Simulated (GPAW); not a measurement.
# Ba3SbP: what the settings do to the optical spectrum

Aim: to see which settings the spectrum of Ba3SbP depends on, and what each costs.

Main program and level: GPAW 26.7.0; DFT, PBE, plane-wave PAW (GPAW data sets), scalar-relativistic, RPA, optical limit.

### 1. Set-up

It takes space group Pm-3m (No. 221, cubic). Conventional cell: a = 6.113 Å, b = 6.113 Å, c = 6.113 Å, α = 90.00°, β = 90.00°, γ = 90.00°. Nearest to Ba lie 2 P at 3.06 Å and 8 Ba at 4.32 Å and 4 Sb at 4.32 Å. Nearest to Sb lie 12 Ba at 4.32 Å. Nearest to P lie 6 Ba at 3.06 Å. Farther neighbours are not listed.

As a file:

```
Ba Sb P
1.0
     6.11318    0.00000    0.00000
     0.00000    6.11318    0.00000
     0.00000    0.00000    6.11318
Ba Sb P
3 1 1
Direct
  0.50000 0.50000 0.00000
  0.50000 0.00000 0.50000
  0.00000 0.50000 0.50000
  0.00000 0.00000 0.00000
  0.50000 0.50000 0.50000
```

### 2. Ground state

The self-consistent density comes first; it also tells whether there is a gap, which decides the occupations and the need for a Drude term.

This step: DFT, PBE, plane-wave PAW (GPAW data sets), scalar-relativistic, ground state (GPAW 26.7.0).

The input, gs.py:

```python
from ase import Atoms
from ase.dft.bandgap import bandgap
from gpaw import GPAW, PW, FermiDirac

atoms = Atoms(['Ba', 'Ba', 'Ba', 'Sb', 'P'],
              cell=[[6.113177000000, 0.000000000000, 0.000000000000],
                    [0.000000000000, 6.113177000000, 0.000000000000],
                    [0.000000000000, 0.000000000000, 6.113177000000]],
              scaled_positions=[[0.500000000000, 0.500000000000, 0.000000000000],
                                [0.500000000000, 0.000000000000, 0.500000000000],
                                [0.000000000000, 0.500000000000, 0.500000000000],
                                [0.000000000000, 0.000000000000, 0.000000000000],
                                [0.500000000000, 0.500000000000, 0.500000000000]],
              pbc=[True, True, True])
atoms.calc = GPAW(mode=PW(450), xc='PBE', kpts={'size': (4, 4, 4), 'gamma': True},
                  occupations=FermiDirac(0.05), maxiter=150, txt='gs.txt')
print('energy (eV)', atoms.get_potential_energy())
print('Fermi level (eV)', atoms.calc.get_fermi_level())
print('valence electrons', atoms.calc.get_number_of_electrons())
print('gap (eV)', bandgap(atoms.calc, output=None)[0])
print('direct gap (eV)', bandgap(atoms.calc, direct=True, output=None)[0])
atoms.calc.write('gs.gpw')
```

The run is started by

```sh
OMP_NUM_THREADS=1 python gs.py
```

Numbers of over 12 decimals in the logs are rounded to 6 here.

Log:

```text
__  _  _
 | _ |_)|_||  |
 |__||  | ||/\| - 26.7.0

Versions:
  Python: 3.12.14
  ASE:    3.29.0
  Numpy:  2.5.5
  Scipy:  1.18.1
  Libxc:  7.0.0

Input parameters:
  mode=PW(ecut=450.000000),
  kpts=MonkhorstPack(size=(4, 4, 4), gamma=True),
  maxiter=150,
  occupations=Occupations(name='fermi-dirac', width=0.05, fixmagmom=False),
  xc=XC(name='PBE')

Diagonalizing LCAO Hamiltonian
Converting LCAO to pw mode
[...]
|         17 |        -4.128 |     2.000 |
|         18 |        -2.694 |     2.000 |
[...]
|         26 |         5.492 |     0.002 |
|         27 |         5.492 |     0.002 |

Gap: 0.313 eV
Transition (v -> c):
  (s=0, k=0, n=24, [0.00, 0.00, 0.00]) -> (s=0, k=0, n=25, [0.00, 0.00, 0.00])
No difference between direct/indirect transitions

--- standard output ---
energy (eV) -19.617967
Fermi level (eV) 5.156380
valence electrons 50.0
gap (eV) 0.312726
direct gap (eV) 0.312726
[key lines of the parts left out:]
Converged in 10 steps
Free energy:     -19.618453
dipole moment: (-59.031739, -59.031739, -59.031739)  # |e|*Ang
```

The job ended after 15 s (1 thread of Intel Xeon 6975P-C (Granite Rapids), shared host; peak memory 0.21 GiB).

Read-outs, printed or worked out from the files:

| Property | Result |
| --- | --- |
| energy | -19.62 eV |
| Fermi energy | 5.156 eV |
| gap on the k-mesh | 0.3127 eV |
| direct gap on the mesh | 0.3127 eV |
| electrons | 50 |

There is a gap, 0.31 eV on this mesh (points off the mesh can give less), so no carriers' term is needed.

### 3. Bands for the response

The response needs many more empty bands than the density does.

This step: DFT, PBE, plane-wave PAW (GPAW data sets), scalar-relativistic, bands at fixed density (GPAW 26.7.0).

The input, nscf.py:

```python
from ase.dft.bandgap import bandgap
from gpaw import GPAW, FermiDirac

calc = GPAW('gs.gpw').fixed_density(kpts={'size': (4, 4, 4), 'gamma': True}, nbands=103, convergence={'bands': 97},
                                    occupations=FermiDirac(0.001), txt='nscf.txt')
print('gap (eV)', bandgap(calc, output=None)[0])
print('direct gap (eV)', bandgap(calc, direct=True, output=None)[0])
print('top band over the Fermi level (eV)', min(calc.get_eigenvalues(kpt=k)[96] for k in range(len(calc.get_ibz_k_points()))) - calc.get_fermi_level())
calc.write('full.gpw', mode='all')
```

The run is started by

```sh
OMP_NUM_THREADS=1 python nscf.py
```

Log:

```text
Diagonalizing LCAO Hamiltonian
Converting LCAO to pw mode
convergence criteria:
- Maximum integral of absolute [eigenst]ate change: 4e-08 eV^2 / valence electron
maximum number of iterations: 150

SCF iterations
|iter     |      energy | eigst |  dens |
|iter:   1||             | +3.63 |       |
|iter:   2||             | +2.48 |       |
|iter:   3||             | +1.61 |       |
[...]
[... 28 further cycles ...]
[...]
|iter:  46||             | -7.33 |       |
|iter:  47||             | -7.36 |       |
|iter:  48||             | -7.49c|       |
SCF steps: 48
  __  _  _
 | _ |_)|_||  |
 |__||  | ||/\| - 26.7.0

Versions:
  Python: 3.12.14
  ASE:    3.29.0
  Numpy:  2.5.5
  Scipy:  1.18.1
  Libxc:  7.0.0

Input parameters:
  mode=PW(ecut=450.000000),
  convergence={'bands': 97},
  gpts=array([30, 30, 30]),
  kpts=MonkhorstPack(size=(4, 4, 4), gamma=True),
  maxiter=150,
  nbands=103,
  occupations=Occupations(name='fermi-dirac', width=0.001, fixmagmom=False),
  parallel={},
  xc=XC(name='PBE')

--- standard output ---
gap (eV) 0.312726
direct gap (eV) 0.312726
top band over the Fermi level (eV) 20.547364
```

Elapsed: 3.3 min, on 1 thread; peak memory 0.31 GiB.

### 4. Dielectric function, RPA

Local fields let the induced charge screen the field inside the cell, which as a rule lowers ε, most along directions where the density is uneven.

This step: DFT, PBE, plane-wave PAW (GPAW data sets), scalar-relativistic, RPA, optical limit (GPAW 26.7.0).

The input, df.py:

```python
from gpaw.response.df import DielectricFunction

df = DielectricFunction('full.gpw', frequencies={'type': 'nonlinear', 'domega0': 0.03, 'omega2': 8},
                        ecut=50,
                        eta=0.1,
                        nbands=97,
                        txt='df.txt')
for direction in ['x']:
    df.get_dielectric_function(xc='RPA', direction=direction, filename=f'df_{direction}.csv')
```

The run is started by

```sh
OMP_NUM_THREADS=1 python df.py
```

Log:

```text
Using integrator: PointIntegrator
NonLinearFrequencyDescriptor(from 0.000 to 49.845 eV, 465 points)
Nonperiodic BCs:  [False False False]
Using integrator: PointIntegrator
NonLinearFrequencyDescriptor(from 0.000 to 49.845 eV, 465 points)
Nonperiodic BCs:  [False False False]

Calculating chi0 body with:
    Ground state adapter containing:
    Number of spins: 1
    Number of kpoints: 64
    Number of irreducible kpoints: 10
    Number of completely occupied states: 25
    Number of partially occupied states: 25

    Linear response parametrization:
    q_c: [0.0, 0.0, 0.0]
[...]
Calculating chi0 optical extensions with:
    Ground state adapter containing:
    Number of spins: 1
    Number of kpoints: 64
    Number of irreducible kpoints: 10
    Number of completely occupied states: 25
    Number of partially occupied states: 25

    Linear response parametrization:
    Number of frequency points: 465
    Planewave cutoff: 50.0
    Number of bands: 97
    Number of planewaves: 179
    Broadening (eta): 0.1
Integrating chi0 head and wings.

Symmetries of q_c:
    Direct symmetries (Uq -> q): 48
    Indirect symmetries (TUq -> q): 0
In total 48 allowed symmetries.

10 groups of equivalent kpoints. 84.375% reduction.

Integral kind: spectral function wings
```

The job ended after 20 s (1 thread; peak memory 1 GiB).

This step gave:

```
electronic dielectric constant ε∞, mean over x, y and z (by symmetry where fewer were run) : 38.16
centre of weight of the strongest loss peak in the window                                  : 10.02 eV
```

Sum at mesh points, not converged in k; values under the direct gap are tails of Lorentzian lines. Table of Im ε, E ∥ x by photon energy; read off at these points:

| photon energy (eV) | Im ε, E ∥ x |
| --- | --- |
| 0.000 | 0 |
| 0.250 | 27.5 |
| 0.305 | 38.0 |
| 0.500 | 17.6 |
| 0.750 | 8.31 |
| 1.000 | 5.95 |
| 1.178 | 10.1 |
| 1.250 | 9.32 |
| 1.500 | 8.21 |
| 1.750 | 4.95 |
| 2.000 | 8.52 |
| 2.132 | 10.9 |
| 2.250 | 9.30 |
| 2.500 | 8.01 |
| 2.750 | 8.76 |
| 2.859 | 9.81 |
| 3.000 | 8.44 |
| 3.250 | 7.64 |
| 3.500 | 5.44 |
| 3.750 | 4.16 |
| 4.000 | 4.05 |
| 4.250 | 7.85 |
| 4.290 | 7.96 |
| 4.500 | 5.12 |
| 4.750 | 3.85 |
| 5.000 | 4.33 |
| 5.250 | 5.58 |
| 5.500 | 4.76 |
| 5.750 | 3.40 |
| 6.000 | 1.94 |
| 6.250 | 1.31 |
| 6.500 | 1.47 |
| 6.750 | 0.955 |
| 7.000 | 0.996 |
| 7.250 | 1.50 |
| 7.500 | 1.49 |
| 7.750 | 1.30 |
| 8.000 | 1.21 |
| 8.250 | 1.51 |
| 8.500 | 2.23 |
| 8.750 | 1.11 |
| 9.000 | 0.781 |
| 9.250 | 0.741 |
| 9.500 | 0.743 |
| 9.750 | 0.622 |
| 10.000 | 0.712 |
| 10.250 | 0.441 |
| 10.500 | 0.392 |
| 10.750 | 0.383 |
| 11.000 | 0.383 |
| 11.250 | 0.500 |
| 11.500 | 0.345 |
| 11.750 | 0.333 |
| 12.000 | 0.393 |
| 12.250 | 0.440 |
| 12.500 | 0.409 |
| 12.750 | 0.354 |
| 13.000 | 0.449 |
| 13.250 | 0.561 |
| 13.500 | 0.483 |
| 13.750 | 0.388 |
| 14.000 | 0.451 |
| 14.250 | 0.468 |
| 14.500 | 0.640 |
| 14.750 | 0.645 |

### 5. Scissors of 1 eV

A scissors shift moves all empty bands up rigidly, as a cheap stand-in for the quasiparticle correction.

df.py, as its differences from that of step 4:

```diff
@@ -6,2 +6,3 @@
                         nbands=97,
+                        eshift=1,
                         txt='df.txt')
```

The run is started by

```sh
OMP_NUM_THREADS=1 python df.py
```

Log:

```text
Using integrator: PointIntegrator
NonLinearFrequencyDescriptor(from 0.000 to 49.845 eV, 465 points)
Nonperiodic BCs:  [False False False]
Using integrator: PointIntegrator
NonLinearFrequencyDescriptor(from 0.000 to 49.845 eV, 465 points)
Nonperiodic BCs:  [False False False]

Calculating chi0 body with:
    Ground state adapter containing:
    Number of spins: 1
    Number of kpoints: 64
    Number of irreducible kpoints: 10
    Number of completely occupied states: 25
    Number of partially occupied states: 25

    Linear response parametrization:
    q_c: [0.0, 0.0, 0.0]
[...]
Calculating chi0 optical extensions with:
    Ground state adapter containing:
    Number of spins: 1
    Number of kpoints: 64
    Number of irreducible kpoints: 10
    Number of completely occupied states: 25
    Number of partially occupied states: 25

    Linear response parametrization:
    Number of frequency points: 465
    Planewave cutoff: 50.0
    Number of bands: 97
    Number of planewaves: 179
    Broadening (eta): 0.1
Integrating chi0 head and wings.

Symmetries of q_c:
    Direct symmetries (Uq -> q): 48
    Indirect symmetries (TUq -> q): 0
In total 48 allowed symmetries.

10 groups of equivalent kpoints. 84.375% reduction.

Integral kind: spectral function wings
```

Run time: 20 s. Hardware: 1 thread; peak memory 1 GiB.

Numbers from this step:

- electronic dielectric constant ε∞, mean over x, y and z (by symmetry where fewer were run): 15.63
- centre of weight of the strongest loss peak in the window: 11.54 eV

The sum runs over mesh points 0.26 Å⁻¹ apart with no interpolation, so peaks are partly noise of the mesh and static values carry its error.

The runs together. Table of Im ε by photon energy; read off at these points:

```csv
photon energy (eV),base run,scissors of 1 eV
0.000,0,0
0.250,27.5,0.259
0.305,38.0,0.326
0.500,17.6,0.633
0.750,8.31,1.42
1.000,5.95,4.18
1.178,10.1,14.9
1.250,9.32,29.2
1.314,7.50,40.5
1.500,8.21,18.6
1.750,4.95,9.01
2.000,8.52,6.37
2.132,10.9,9.71
2.250,9.30,9.70
2.500,8.01,8.52
2.750,8.76,5.15
2.859,9.81,7.45
3.000,8.44,8.81
3.250,7.64,9.50
3.500,5.44,8.24
3.750,4.16,9.06
4.000,4.05,8.73
4.250,7.85,7.92
4.290,7.96,7.76
4.500,5.12,5.65
4.750,3.85,4.30
5.000,4.33,4.23
5.250,5.58,7.96
5.500,4.76,5.29
5.750,3.40,3.97
6.000,1.94,4.47
6.250,1.31,5.69
6.500,1.47,4.82
6.750,0.955,3.45
7.000,0.996,1.97
7.250,1.50,1.34
7.500,1.49,1.51
7.750,1.30,0.990
8.000,1.21,1.03
8.250,1.51,1.53
8.500,2.23,1.52
8.750,1.11,1.35
9.000,0.781,1.24
9.250,0.741,1.55
9.500,0.743,2.29
9.750,0.622,1.14
10.000,0.712,0.814
10.250,0.441,0.783
10.500,0.392,0.774
10.750,0.383,0.650
11.000,0.383,0.736
11.250,0.500,0.459
11.500,0.345,0.409
11.750,0.333,0.397
12.000,0.393,0.399
12.250,0.440,0.524
12.500,0.409,0.362
12.750,0.354,0.352
13.000,0.449,0.411
13.250,0.561,0.459
13.500,0.483,0.433
13.750,0.388,0.378
14.000,0.451,0.468
14.250,0.468,0.589
14.500,0.640,0.500
14.750,0.645,0.407
```

ε∞ goes from 38.2 to 15.6 and the centre of weight of the strongest loss peak goes from 10.0 to 11.5 eV, at about the same cost with the bands' step included (this step alone took 20 s, against 20 s).

### 6. Long-range kernel, α = 0.5 with scissors of 1 eV

The long-range kernel −α/q² adds an attraction of electron and hole with one typed parameter; it suits continuum excitons, not bound series.

This step: DFT, PBE, plane-wave PAW (GPAW data sets), scalar-relativistic, linear-response TDDFT with the long-range kernel, α = 0.5, optical limit (GPAW 26.7.0).

df.py, as its differences from that of step 5:

```diff
@@ -9,2 +9,2 @@
 for direction in ['x']:
-    df.get_dielectric_function(xc='RPA', direction=direction, filename=f'df_{direction}.csv')
+    df.get_dielectric_function(xc='LR0.5', direction=direction, filename=f'df_{direction}.csv')
```

The run is started by

```sh
OMP_NUM_THREADS=1 python df.py
```

Log:

```text
Using integrator: PointIntegrator
NonLinearFrequencyDescriptor(from 0.000 to 49.845 eV, 465 points)
Nonperiodic BCs:  [False False False]
Using integrator: PointIntegrator
NonLinearFrequencyDescriptor(from 0.000 to 49.845 eV, 465 points)
Nonperiodic BCs:  [False False False]

Calculating chi0 body with:
    Ground state adapter containing:
    Number of spins: 1
    Number of kpoints: 64
    Number of irreducible kpoints: 10
    Number of completely occupied states: 25
    Number of partially occupied states: 25

    Linear response parametrization:
    q_c: [0.0, 0.0, 0.0]
[...]
Calculating chi0 optical extensions with:
    Ground state adapter containing:
    Number of spins: 1
    Number of kpoints: 64
    Number of irreducible kpoints: 10
    Number of completely occupied states: 25
    Number of partially occupied states: 25

    Linear response parametrization:
    Number of frequency points: 465
    Planewave cutoff: 50.0
    Number of bands: 97
    Number of planewaves: 179
    Broadening (eta): 0.1
Integrating chi0 head and wings.

Symmetries of q_c:
    Direct symmetries (Uq -> q): 48
    Indirect symmetries (TUq -> q): 0
In total 48 allowed symmetries.

10 groups of equivalent kpoints. 84.375% reduction.

Integral kind: spectral function wings
```

The job ended after 18 s (1 thread; peak memory 1 GiB).

Numbers from this step:

| Item | Value |
| --- | --- |
| electronic dielectric constant ε∞, mean over x, y and z (by symmetry where fewer were run) | 36.19 |
| centre of weight of the strongest loss peak in the window | 11.43 eV |

The sum runs over mesh points 0.26 Å⁻¹ apart with no interpolation, so peaks are partly noise of the mesh and static values carry its error.

The runs together. Im ε against photon energy; read off at these points:

```csv
photon energy (eV),base run,"long-range kernel, α = 0.5 with scissors of 1 eV"
0.000,0,0
0.250,27.5,1.59
0.305,38.0,2.05
0.500,17.6,4.80
0.750,8.31,18.6
1.000,5.95,134
1.178,10.1,34.3
1.250,9.32,20.6
1.500,8.21,13.1
1.750,4.95,6.34
2.000,8.52,8.60
2.132,10.9,12.3
2.250,9.30,9.56
2.500,8.01,8.80
2.750,8.76,7.42
2.859,9.81,11.1
3.000,8.44,11.8
3.250,7.64,8.69
3.500,5.44,9.30
3.750,4.16,9.09
4.000,4.05,7.20
4.250,7.85,6.21
4.290,7.96,5.95
4.500,5.12,4.57
4.750,3.85,3.93
5.000,4.33,4.02
5.250,5.58,7.18
5.500,4.76,4.08
5.750,3.40,3.34
6.000,1.94,4.22
6.250,1.31,4.60
6.500,1.47,3.52
6.750,0.955,2.48
7.000,0.996,1.48
7.250,1.50,1.09
7.500,1.49,1.26
7.750,1.30,0.849
8.000,1.21,0.921
8.250,1.51,1.39
8.500,2.23,1.36
8.750,1.11,1.23
9.000,0.781,1.15
9.250,0.741,1.48
9.500,0.743,1.98
9.750,0.622,0.965
10.000,0.712,0.722
10.250,0.441,0.704
10.500,0.392,0.695
10.750,0.383,0.596
11.000,0.383,0.673
11.250,0.500,0.422
11.500,0.345,0.383
11.750,0.333,0.374
12.000,0.393,0.384
12.250,0.440,0.499
12.500,0.409,0.344
12.750,0.354,0.343
13.000,0.449,0.407
13.250,0.561,0.452
13.500,0.483,0.421
13.750,0.388,0.374
14.000,0.451,0.471
14.250,0.468,0.577
14.500,0.640,0.489
14.750,0.645,0.398
```

ε∞ goes from 38.2 to 36.2 and the centre of weight of the strongest loss peak goes from 10.0 to 11.4 eV, at about the same cost with the bands' step included (this step alone took 18 s, against 20 s). Kernel and scissors change together here, so their effects are mixed.

### 7. A changed input

In this try the input is made faulty on purpose, to show what that does.

This step: DFT, PBE, plane-wave PAW (GPAW data sets), scalar-relativistic, RPA, optical limit (GPAW 26.7.0).

The input, df.py:

```python
from gpaw.response.df import DielectricFunction

df = DielectricFunction('full.gpw', frequencies={'type': 'nonlinear', 'domega0': 0.03, 'omega2': 8},
                        ecut=50,
                        eta=0.1,
                        nbands=157,
                        txt='df.txt')
for direction in ['x']:
    df.get_dielectric_function(xc='RPA', direction=direction, filename=f'df_{direction}.csv')
```

The run is started by

```sh
OMP_NUM_THREADS=1 python df.py
```

Log:

```text

--- standard output ---
[traceback left out]
AssertionError: (157, 103)
```

Wall time 1.8 s (1 thread); peak memory 0.14 GiB.

The run ended with an error.

The fault put into the input: more bands than the ground-state file holds.

The base run's input doesn't have this fault.

(Continued in part 2 of 2.)

[Machine, clock and banner lines and Python warnings are left out of the logs.]

[Logs are printed without paths, hosts, clocks, repeated set-up lines and the standing remarks that a program may print on its own settings, such as how far it seeks lower states.]

[Hosts, paths, dates, database ids (printed as entryN), source tags and the programs' standing remarks are cut or masked in the printed files.]
